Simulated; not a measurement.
# Screening in InAgTe2 (I-42d), part 2 of 2

How strongly does InAgTe2 (I-42d) screen? Routes: perturbation theory, a sum over states and the RPA step of G0W0.

Linear response on PBE, plane waves, PAW. Known limits of the many-body steps: not at the basis limit; d shell near the gap, gap tends to lie low; no spin-orbit coupling; coarse k mesh.

So far. Step 2 (Response to a homogeneous field): One over ε∞ averages 0.10, well under the quarter of exact exchange in PBE0, which by this rule of thumb may open the gap too far. Step 3 (Independent-particle spectrum): The sum gives ε∞ = 11.11 and 11.38 without local fields.

In doubt: one-shot GW on d or f shells is unsure (step 4), so the values of those runs are not to be relied on; the program warns that the response may not be converged on this k-mesh (step 2), which bears on dielectric and field responses.

### 3. Independent-particle spectrum (continued)

Level of this step: independent-particle optics on PBE, plane waves, PAW; PAW set soft_1.

The ε₂ has structure finer than the step of the table below, so its rows give means over 0.5 eV, whole bins alone (the curve runs from 0 to 25 eV). Peaks (eV: height): xx=yy 2.10: 9.40, 4.20: 13.7; zz 2.00: 9.39, 3.60: 12.9, 5.40: 10.7.

Independent particles, no local fields, Gaussian width 0.2 eV. Table of ε₂ by photon energy; means over each step:

```tsv
photon energy (eV)	xx=yy	zz
0.5	0.613	0.981
1.0	2.01	2.17
1.5	3.72	3.83
2.0	8.27	8.33
2.5	7.12	6.01
3.0	6.61	7.35
3.5	8.07	11.7
4.0	11.5	10.2
4.5	12.6	8.51
5.0	9.94	8.53
5.5	8.04	9.79
6.0	6.68	7.33
6.5	5.55	5.39
7.0	4.54	4.13
7.5	3.26	3.31
8.0	2.68	2.74
8.5	2.24	2.46
9.0	1.89	2.15
9.5	1.40	1.44
10.0	1.10	1.13
10.5	0.909	0.924
11.0	0.784	0.795
11.5	0.724	0.722
12.0	0.686	0.676
12.5	0.680	0.685
13.0	0.669	0.712
13.5	0.612	0.630
14.0	0.595	0.581
14.5	0.539	0.555
15.0	0.488	0.505
15.5	0.449	0.476
16.0	0.423	0.433
16.5	0.433	0.401
17.0	0.409	0.375
17.5	0.421	0.432
18.0	0.404	0.428
18.5	0.394	0.421
19.0	0.418	0.441
19.5	0.409	0.409
20.0	0.375	0.361
20.5	0.329	0.315
21.0	0.279	0.279
21.5	0.268	0.263
22.0	0.265	0.259
22.5	0.259	0.263
23.0	0.253	0.257
23.5	0.238	0.240
24.0	0.236	0.232
24.5	0.258	0.254
```

Independent particles, no local fields, Gaussian width 0.2 eV. Table of loss function by photon energy; read off at these points:

```tsv
photon energy (eV)	xx=yy	zz
0.0	0	0
1.0	0.0137	0.0150
2.0	0.0415	0.0464
3.0	0.0656	0.0496
4.0	0.0559	0.0920
5.0	0.101	0.109
6.0	0.140	0.125
7.0	0.165	0.186
8.0	0.244	0.265
9.0	0.311	0.295
10.0	0.495	0.475
11.0	0.912	0.900
12.0	1.42	1.45
13.0	1.48	1.36
13.6	1.58	1.60
14.0	1.53	1.58
14.6	1.64	1.56
15.0	1.54	1.53
16.0	1.21	1.32
17.0	0.997	0.915
18.0	0.898	0.893
19.0	0.808	0.850
20.0	0.814	0.832
21.0	0.610	0.604
22.0	0.488	0.472
23.0	0.423	0.428
24.0	0.343	0.337
25.0	0.372	0.358
```

Independent particles, no local fields, Gaussian width 0.2 eV. ε₁ against photon energy:

```tsv
photon energy (eV)	xx=yy	zz
0	11.1	11.3
1	12.0	11.8
2	11.7	10.7
3	7.55	9.66
4	8.52	2.85
5	-0.845	2.90
6	-1.77	-2.18
7	-2.56	-2.27
8	-1.95	-1.70
9	-1.58	-1.61
10	-1.01	-1.05
11	-0.498	-0.503
12	-0.125	-0.108
13	0.0499	0.0789
14	0.178	0.171
15	0.279	0.275
16	0.414	0.375
17	0.493	0.517
18	0.534	0.543
19	0.588	0.572
20	0.564	0.549
21	0.614	0.620
22	0.688	0.694
23	0.732	0.729
24	0.792	0.792
25	0.807	0.815
```

### 4. RPA screening from the G0W0 run

Now the one-shot GW correction: screening in the RPA, then the self-energy of the levels asked for. This step takes PAW set soft_1 files.

This step: G0W0 on PBE, plane waves, PAW; PAW set soft_1.

input.yaml

```yaml
crystal:
  lattice:
    - [-3.2336, 3.2336, 6.31655]
    - [3.2336, -3.2336, 6.31655]
    - [3.2336, 3.2336, -6.31655]
  atoms:
    - { symbol: In, position: [0.5, 0.5, 0.0] }
    - { symbol: In, position: [0.25, 0.75, 0.5] }
    - { symbol: Ag, position: [0.0, 0.0, 0.0] }
    - { symbol: Ag, position: [0.75, 0.25, 0.5] }
    - { symbol: Te, position: [0.375, 0.3868, 0.5118] }
    - { symbol: Te, position: [0.6132, 0.125, 0.9882] }
    - { symbol: Te, position: [0.875, 0.8632, 0.4882] }
    - { symbol: Te, position: [0.1368, 0.625, 0.0118] }
kpoints:
  mp_grid: { grid: [4, 4, 4] }
hamiltonian:
  xc: pbe
  pseudopotentials: { kind: paw, paw: { folder: soft_1 } }
scf:
  occupations: { method: fixed }
gw:
  n_empty_bands: 993
  ecut_chi: 140.0
  qp_bands: [v2, c2]
  qp_kpoints: band_edges
  screening: { model: contour_deformation }
```

Run with:

```console
> dft run input.yaml --threads 3 --pin off --max-ram 92160MiB --backend cuda --events-out ev --progress --plain --runs-dir out --devices 1 --max-vram 13GiB
```

Numbers of over 12 decimals in the logs are rounded to 6 here.

Output:

```text
GPUs: using 1 of 1 available (devices: 1).
[...]
GPU FFT provider: cuFFT
GPU libraries: cuBLAS 13.8.2, cuFFT 12.4.0, cuSOLVER 12.3.4
Crystal: 8 atoms, lattice volume = 264.188 Å³
Basis set: ecut = 420 eV, 5149 PW (Γ)
Bands: 77, of which v1, the nominal top of the filled ones, is band 64 counted from 1 (63 counted from 0)
Symmetry: 8 space group operations
[...]
k-points: 13 of 64 (time reversal used)
[...]
11    66      9.5496   -10.3537    -3.6766   -14.0753  0.7326     9.5948     9.5946  root
    12    63      6.7253   -18.9148     2.1777   -16.1838  0.7090     6.1144     6.1720  root ?
    12    64      6.7253   -18.9148     2.1777   -16.1838  0.7090     6.1144     6.1720  root ?
    12    65      9.5827   -10.2355    -3.5568   -13.8127  0.7338     9.6032     9.6031  root
    12    66      9.5827   -10.2355    -3.5568   -13.8127  0.7338     9.6032     9.6031  root
[key lines of the parts left out:]
SCF converged after 9 iterations
Free energy (F): -54299.237822 eV
Fermi energy:    7.648886 eV
```

Elapsed: 3.1 min, on 1 × NVIDIA H100 80GB HBM3 (shared by 6 runs) with 3 threads of AMD EPYC 7R13 (Zen 3), shared host; peak memory 4.9 GiB; 4.8 min of CPU time.

This step gave:

```
bands summed                                 : 1057
RPA ε∞ on this mesh (eigenvalues)            : 19.94, 19.94, 29.12
plane waves in the screening matrix          : 1009
G0W0 gap on the mesh                         : 0.9129 eV
k of the valence top                         : 0, 0, 0
k of the conduction bottom                   : 0, 0, 0
starting gap on the mesh                     : 0.4179 eV
least direct G0W0 gap on the computed points : 0.9129 eV
```

The gap on the mesh goes from 0.42 eV to 0.91 eV, a correction of +0.50 eV. Between the two edge states, bare exchange in place of the xc potential would open the gap by 5.61 eV, and correlation takes back 5.12 eV.

Mean over the mesh in bins of 0.25 1/Å. Table of static inverse dielectric function, diagonal by length of q+G:

```tsv
length of q+G (Å⁻¹)	static inverse dielectric function, diagonal
0.29	0.145
0.52	0.209
0.76	0.287
1.01	0.370
1.27	0.454
1.51	0.530
1.76	0.602
2.01	0.664
2.25	0.714
2.50	0.757
2.75	0.795
3.00	0.828
3.25	0.857
3.50	0.882
3.75	0.903
4.00	0.921
4.25	0.935
4.50	0.946
4.75	0.955
5.00	0.963
5.25	0.970
5.50	0.975
5.75	0.980
5.97	0.983
```

### 5. The values together

Times are wall times on 1 × NVIDIA H100 80GB HBM3 (shared by 6 runs) with 3 threads of AMD EPYC 7R13 (Zen 3), shared host, good to a factor of about two.

```tsv
method	mesh	ε∞, low	middle	high	mean	time
perturbation theory (local fields and xc kernel)	6×6×6 (response on 1200 points)	10.42	10.42	10.53	10.46	4.2 min
sum over states (no local fields)	6×6×6	11.11	11.11	11.38	11.20	81 s
RPA with local fields, on the GW mesh	4×4×4	19.94	19.94	29.12	23.00	3.1 min
```

### 6. Summary of results

* perturbation theory (local fields and xc kernel): 10.42, 10.42, 10.53
* sum over states (no local fields): 11.11, 11.11, 11.38
* RPA with local fields, on the GW mesh: 19.94, 19.94, 29.12

Mean Born effective charge: In1 2.66, Ag3 1.26, Te5 -1.96 e. Distinct peaks of the ε₂ (xx=yy) stand at 2.1 and 4.2 eV; the one at 4.2 eV is strongest. The loss function (xx=yy) has its highest peak at 14.6 eV. The sum without local fields gives 11.20 in the mean against 10.46 by perturbation theory; local fields lower ε∞ and the xc kernel gives part of it back, though the sum also carries the error of its own mesh. The RPA values on the 4×4×4 mesh average 2.20 times those of perturbation theory (means 23.00 and 10.46, which can hide unlike anisotropies). Without the xc kernel RPA should lie a little lower; it lies higher here. Perturbation theory sums its response on a denser mesh of its own, so the coarser sum of the GW run is the likely cause. Ions are clamped, so the lattice part of the static constant is not in these numbers.

[Paths, hosts, dates, memory and timing lines, banners, echoed tables and standing remarks are left out of the program output.]

[Logs are printed without paths, hosts, clocks, repeated set-up lines and the standing remarks that a program may print on its own settings, such as how far it seeks lower states.]

[Runs of the session that timed out or met a known fault of the program may be left out.]

[Cells called generated may have been cut or substituted from an entry of the Crystallography Open Database or the Materials Project.]

[Hosts, paths, dates, database ids (printed as entryN), source tags and the programs' standing remarks are cut or masked in the printed files.]
